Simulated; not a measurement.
Records of electronic-structure calculations.

### Lattice dynamics of GaP (F-43m)

It takes space group F-43m (No. 216, cubic). Conventional cell: a = 5.391 Å, b = 5.391 Å, c = 5.391 Å, α = 90.00°, β = 90.00°, γ = 90.00°. Nearest to Ga lie 4 P at 2.33 Å. Nearest to P lie 4 Ga at 2.33 Å. Farther neighbours are not listed.

```
method                                                  : DFT LDA, scalar-relativistic, plane waves, PAW; PAW set soft_1
program                                                 : unnamed code
settings of one run                                     : cutoff 420 eV, 12×12×12 k-mesh, 4×4×4 q-mesh, fixed occupations, PAW set soft 1
cost                                                    : 6 runs, 6.2 min in all on 4 threads of Arm Neoverse V1, shared host (the runs of this entry)
notes                                                   : The program’s warnings: phonon interpolation lacks quadrupole term. The program warns that the interpolation holds no quadrupole term, so branches close to Γ can be off in this crystal. The PAW files were made for PBE and serve the other functionals too. With the macroscopic field of the longitudinal modes the top of the zone-centre spectrum lies at 395 cm⁻¹, against 365 cm⁻¹ without it. Averaged over orientations, the strongest Raman line at 532 nm and 300 K is at 365 cm⁻¹, among the modes without the field; their longitudinal partners can be Raman active too. [rest of the remark cut]
space group after relaxation (within 0.01 Å)            : F-43m
volume per atom                                         : 19.6 Å³
gap on the k-mesh                                       : 1.39 eV
highest optical mode at the zone centre (no LO-TO term) : 365 cm⁻¹
top of the zone-centre spectrum with the field          : 395 cm⁻¹
lowest optical zone-centre mode                         : 365 cm⁻¹
mean high-frequency dielectric constant                 : 10.6
mean static dielectric constant                         : 12.5
largest Born charge (third of the trace)                : 2.05 e
lowest mode on the q mesh (acoustic modes at Γ apart)   : 66.4 cm⁻¹
highest frequency on the path or at a solved wavevector : 396 cm⁻¹
zero-point energy per atom                              : 46.6 meV
heat capacity at 300 K                                  : 21.7 J/(mol atoms K)
vibrational entropy at 300 K                            : 26.0 J/(mol atoms K)
Debye temperature (second moment)                       : 518 K
imaginary modes on the 4×4×4 q mesh                     : none
```

The structure is a minimum as far as tested: no mode is imaginary at the 8 irreducible wavevectors of the 4×4×4 mesh, and the softest away from the acoustic zeros lies at 66 cm⁻¹. Without the field, the optical modes at Γ form one degenerate level at 365 cm⁻¹.

[Logs are printed without paths, hosts, clocks, repeated set-up lines and the standing remarks that a program may print on its own settings, such as how far it seeks lower states.]

[Hosts, paths, dates, database ids (printed as entryN), source tags and the programs' standing remarks are cut or masked in the printed files.]
